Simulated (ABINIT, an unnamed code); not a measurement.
# NaHO (R3m): G0W0 with ABINIT, start to end, part 3 of 3

How does a plane-wave GW calculation on NaHO (R3m) run from the first input to the gap?

ABINIT 10.8.3.22 (patched build); LDA and many-body steps on it, plane waves. Known limits of the many-body steps: not at the basis limit; coarse k mesh.

So far. Step 3 (Bands along the symmetry lines): The gap is 3.075 eV, as in the run before at this level. Step 4 (Empty states on the mesh, 4×4×4 mesh, 27 bands): On this mesh the gap is 3.075 eV.

## (5) Screening, 4×4×4 mesh, 23 bands, screening to 98 eV

The RPA dielectric matrix is built and inverted for each q.

This step: RPA screening on LDA, plane waves, norm-conserving pseudopotentials.

run.abi reads:

```
acell 3*1.0 Angstrom
rprim 
  1.905653384186 1.100229494321 2.540512334809
  -1.905653384186 1.100229494321 2.540512334809
  -0.000000000000 -2.200458988704 2.540512334782
ntypat 3
znucl 11 1 8
natom 3
typat 1 2 3
xred 
  0.014030000000 0.014030000000 0.014030000000
  0.613306000000 0.613306000000 0.613306000000
  0.485869000000 0.485869000000 0.485869000000
pp_dirpath "pseudos"
pseudos "Na.upf, H.upf, O.upf"
ecut 38
ngkpt 4 4 4
nshiftk 1
shiftk 0 0 0
kptopt 1
chksymbreak 0
istwfk *1
occopt 1
irdwfk 1
optdriver 3
nband 23
ecuteps 3.6
inclvkb 2
awtr 1
symchi 1
indata_prefix "in"
outdata_prefix "out"
tmpdata_prefix "tmp"
```

Started as:

```sh
$ abinit run.abi > log
```

Numbers of over 12 decimals in the logs are rounded to 6 here.

The log of the run:

```text
.Version 10.8.3.22 of ABINIT. v10.8.2 released Aug 2026.

 Symmetries : space group R3 m (#160); Bravais hR (rhombohedral)
[... echo of the input left out ...]
== DATASET  1 ==================================================================
-   mpi_nproc: 1, omp_nthreads: -1 (-1 if OMP is not activated)

--- !DatasetInfo
iteration_state: {dtset: 1, }
dimensions: {natom: 3, nkpt: 13, mband: 23, nsppol: 1, nspinor: 1, nspden: 1, mpw: 2428, }
cutoff_energies: {ecut:  38.0, pawecutdg:  -1.0, }
electrons: {nelect:   1.60000000E+01, charge:   0.00000000E+00, occopt:   1.00000000E+00, tsmear:   1.00000000E-02, }

 SCREENING: Calculation of the susceptibility and dielectric matrices

 Based on a program developped by R.W. Godby, V. Olevano, G. Onida, and L. Reining.
 Incorporated in ABINIT by V. Olevano, G.-M. Rignanese, and M. Torrent.
.Using double precision arithmetic ; gwpc =  8

[... cell and pseudopotentials left out ...]
--------------------------------------------------------------------------------

 ==== K-mesh for the wavefunctions ====
 Number of points in the irreducible wedge :    13
[... list of points left out ...]
 Together with  6 symmetry operations and time-reversal symmetry
 yields    64 points in the full Brillouin Zone.

 ==== Q-mesh for the screening function ====
 Number of points in the irreducible wedge :    13
[... list of points left out ...]
 Together with  6 symmetry operations and time-reversal symmetry
 yields    64 points in the full Brillouin Zone.

 setmesh: FFT mesh size selected  =    24x   24x   24
          total number of points  =        13824

 vcoul_init : cutoff-mode = AUXILIARY_FUNCTION
 q-points for optical limit:   1
     1)      0.000010    0.000020    0.000030

- screening: taking advantage of time-reversal symmetry
- Maximum band index for partially occupied states nbvw = 8
- Remaining bands to be divided among processors   nbcw = 15
- Number of bands treated by each node ~15

 Number of electrons calculated from density =   16.0000; Expected =   16.0000
 average of density, n =  0.074186
 r_s =    1.4764
 omega_plasma =   26.2735 [eV]

 calculating chi0 at frequencies [eV] :
  1    0.000000E+00    0.000000E+00
  2    0.000000E+00    2.627347E+01

--------------------------------------------------------------------------------
  q-point number  1        q = ( 0.000000, 0.000000, 0.000000) [r.l.u.]
--------------------------------------------------------------------------------
[... chi0 elements left out ...]
 For q-point:  0.000010 0.000020 0.000030
  dielectric constant =   2.3584
  dielectric constant without local fields =   2.5582

  Average fulfillment of the sum rule on Im[epsilon] for q-point    1 :     19.37  [%]
[... wings left out ...]
  q-point number  2        q = ( 0.250000, 0.000000, 0.000000) [r.l.u.]
--------------------------------------------------------------------------------
[... chi0 elements left out ...]
  Average fulfillment of the sum rule on Im[epsilon] for q-point    2 :     36.03  [%]

 [... 11 further q-points ...]
```

This step gave:

```
ε∞ with local fields, on this mesh, along the program's q direction : 2.358
the same without local fields                                       : 2.558
plasma frequency                                                    : 26.27 eV
plane waves in the screening matrix                                 : 65
```

Local fields lower ε∞ by 8 %. On a Γ-centred mesh this coarse the value itself is usually too large, while a short band sum pulls it down.

## (6) Self-energy, 4×4×4 mesh, 23 bands, screening to 98 eV

The self-energy is evaluated for the states that the input lists, and the levels follow from it, in one-shot runs by the linearised quasiparticle equation.

This step: G0W0 on LDA, plane waves, norm-conserving pseudopotentials.

Changes to run.abi since step 5:

```diff
@@ -24,8 +24,15 @@
 irdwfk 1
-optdriver 3
+optdriver 4
 nband 23
+gwcalctyp 0
+ecutsigx 38
+symsigma 1
+nkptgw 1
+kptgw 
+  0.0000000000 0.0000000000 0.0000000000
+bdgw 
+  7 11
 ecuteps 3.6
-inclvkb 2
-awtr 1
-symchi 1
+irdscr 1
+ppmodel 1
 indata_prefix "in"
```

Started as:

```sh
$ abinit run.abi > log
```

The log of the run:

```text
.Version 10.8.3.22 of ABINIT. v10.8.2 released Aug 2026.

 Symmetries : space group R3 m (#160); Bravais hR (rhombohedral)
[... echo of the input left out ...]
== DATASET  1 ==================================================================
-   mpi_nproc: 1, omp_nthreads: -1 (-1 if OMP is not activated)

--- !DatasetInfo
iteration_state: {dtset: 1, }
dimensions: {natom: 3, nkpt: 13, mband: 23, nsppol: 1, nspinor: 1, nspden: 1, mpw: 2428, }
cutoff_energies: {ecut:  38.0, pawecutdg:  -1.0, }
electrons: {nelect:   1.60000000E+01, charge:   0.00000000E+00, occopt:   1.00000000E+00, tsmear:   1.00000000E-02, }

 SIGMA: Calculation of the GW corrections

 Based on a program developped by R.W. Godby, V. Olevano, G. Onida, and L. Reining.
 Incorporated in ABINIT by V. Olevano, G.-M. Rignanese, and M. Torrent.
.Using double precision arithmetic ; gwpc =  8

[... cell and pseudopotentials left out ...]
--------------------------------------------------------------------------------

 ==== K-mesh for the wavefunctions ====
 Number of points in the irreducible wedge :    13
[... list of points left out ...]
 Together with  6 symmetry operations and time-reversal symmetry
 yields    64 points in the full Brillouin Zone.

 ==== Q-mesh for screening function ====
 Number of points in the irreducible wedge :    13
[... list of points left out ...]
 Together with  6 symmetry operations and time-reversal symmetry
 yields    64 points in the full Brillouin Zone.

 vcoul_init : cutoff-mode = AUXILIARY_FUNCTION
 q-points for optical limit:   1
     1)      0.000010    0.000020    0.000030
 setmesh: FFT mesh size selected  =    36x   36x   36
          total number of points  =        46656

 Number of electrons calculated from density =   16.0000; Expected =   16.0000
 average of density, n =  0.074186
 r_s =    1.4764
 omega_plasma =   26.2735 [eV]

 === KS Band Gaps ===
  >>>> For spin  1
   Minimum direct gap =   3.0749 [eV], located at k-point      :   0.0000  0.0000  0.0000
   Fundamental gap    =   3.0749 [eV], Top of valence bands at :   0.0000  0.0000  0.0000
                                       Bottom of conduction at :   0.0000  0.0000  0.0000
 SIGMA fundamental parameters:
 PLASMON POLE MODEL  1
 number of plane-waves for SigmaX                 2413
 number of plane-waves for SigmaC and W             65
 number of plane-waves for wavefunctions          2413
 number of bands                                    23
 number of independent spin polarizations            1
 number of spinorial components                      1
 number of k-points in IBZ                          13
 number of q-points in IBZ                          13
 number of symmetry operations                       6
 number of k-points in BZ                           64
 number of q-points in BZ                           64
 number of frequencies for dSigma/dE                 9
 frequency step for dSigma/dE [eV]                0.25
 number of omega for Sigma on real axis              0
 max omega for Sigma on real axis  [eV]           0.00
 zcut for avoiding poles [eV]                     0.10

 EPSILON^-1 parameters (SCR file):
 dimension of the eps^-1 matrix on file             65
 dimension of the eps^-1 matrix used                65
 number of plane-waves for wavefunctions          2413
 number of bands                                    23
 number of q-points in IBZ                          13
 number of frequencies                               2
 number of real frequencies                          1
 number of imag frequencies                          1

 matrix elements of self-energy operator (all in [eV])

 Perturbative Calculation

--- !SelfEnergy_ee
iteration_state: {dtset: 1, }
kpoint     : [   0.000,    0.000,    0.000, ]
spin       : 1
KS_gap     :    3.075
QP_gap     :    6.007
Delta_QP_KS:    2.932
data: !SigmaeeData |
     Band     E0 <VxcDFT>   SigX SigC(E0)      Z dSigC/dE  Sig(E)    E-E0       E
        7  -0.702 -18.927 -24.865   4.467   0.787  -0.271 -20.085  -1.158  -1.860
        8  -0.702 -18.927 -24.865   4.467   0.787  -0.271 -20.085  -1.158  -1.860
        9   2.373 -10.279  -5.721  -2.507   0.865  -0.156  -8.505   1.774   4.147
       10  12.151  -7.750  -2.331  -2.966   0.865  -0.156  -5.627   2.124  14.275
       11  12.151  -7.750  -2.331  -2.966   0.865  -0.156  -5.627   2.124  14.275

== END DATASET(S) ==============================================================
================================================================================

 -outvars: echo values of variables after computation  --------
           etotal      0.0000000000E+00
            nband          23
             nkpt          13
          spgroup         160
 [... the other variables as echoed above ...]

 Calculation completed.
```

Numbers from this step:

* G0W0 gap on the points computed: 6.007 eV
* starting gap on the mesh: 3.075 eV
* k of the valence top: 0, 0, 0
* k of the conduction bottom: 0, 0, 0
* Z at the valence top: 0.787
* Z at the conduction bottom: 0.865
* least direct G0W0 gap on the computed points: 6.007 eV

The gap on the mesh goes from 3.07 eV to 6.01 eV, a correction of +2.93 eV.

Limits: finite bands, cutoff and mesh; coarse k mesh. v1 is the top filled band, c1 the lowest empty one. The levels before and after the correction (eV, zero at the valence-band top of each column):

```
           conduction bottom  valence top
Kohn-Sham               3.07         0.00
     G0W0               6.01         0.00
```

```
             level  energy (eV)
Kohn-Sham  Γ v2-v1        0.000
Kohn-Sham     Γ c1        3.075
Kohn-Sham  Γ c2-c3       12.854
     G0W0  Γ v2-v1        0.000
     G0W0     Γ c1        6.007
     G0W0  Γ c2-c3       16.135
```

## (8) Results

```
LDA gap              : 3.07 eV, direct
G0W0 gap on the mesh : 6.01 eV
GW settings          : 4×4×4 mesh, 23 bands, screening to 98 eV, Godby-Needs plasmon pole
known limits         : not at the basis limit; coarse k mesh
```

In words: G0W0 moves the gap on the mesh from 3.07 eV to 6.01 eV (+2.93 eV), with Z of 0.79 and 0.86 at the edges. Local fields lower the RPA ε∞ on this mesh from 2.56 to 2.36; a Γ-centred mesh this coarse tends to raise both, most where the direct gap is narrow, while a short band sum lowers them. Only 1 of the mesh's irreducible points was corrected, so a valley elsewhere could overtake. Bands and cutoff are finite, so the gap is not at the basis limit. The miss can reach some tenths of an eV and take either sign; the mesh is an error of its own. In the G0W0 run levels were corrected at 1 k point alone, so a gap called «on the mesh» is the least over those, and an edge elsewhere would be missed. The 4×4×4 mesh is coarse for this cell, which bears on the long-range parts of exchange and screening.

[Paths, hosts, dates, memory and timing lines, banners, echoed tables and standing remarks are left out of the program output.]

[Logs are printed without paths, hosts, clocks, repeated set-up lines and the standing remarks that a program may print on its own settings, such as how far it seeks lower states.]

[Runs of the session that timed out or met a known fault of the program may be left out.]

[Hosts, paths, dates, database ids (printed as entryN), source tags and the programs' standing remarks are cut or masked in the printed files.]

[G0W0 gaps are taken among the corrected bands and points alone; a level outside them can change the order at an edge.]

[Where the unnamed code stands beside ABINIT at settings called matched, ABINIT's density can come from a denser mesh and the files from another edition; pairs whose starting gaps differed by over 0.03 eV were left out, so agreement reads better than it is.]
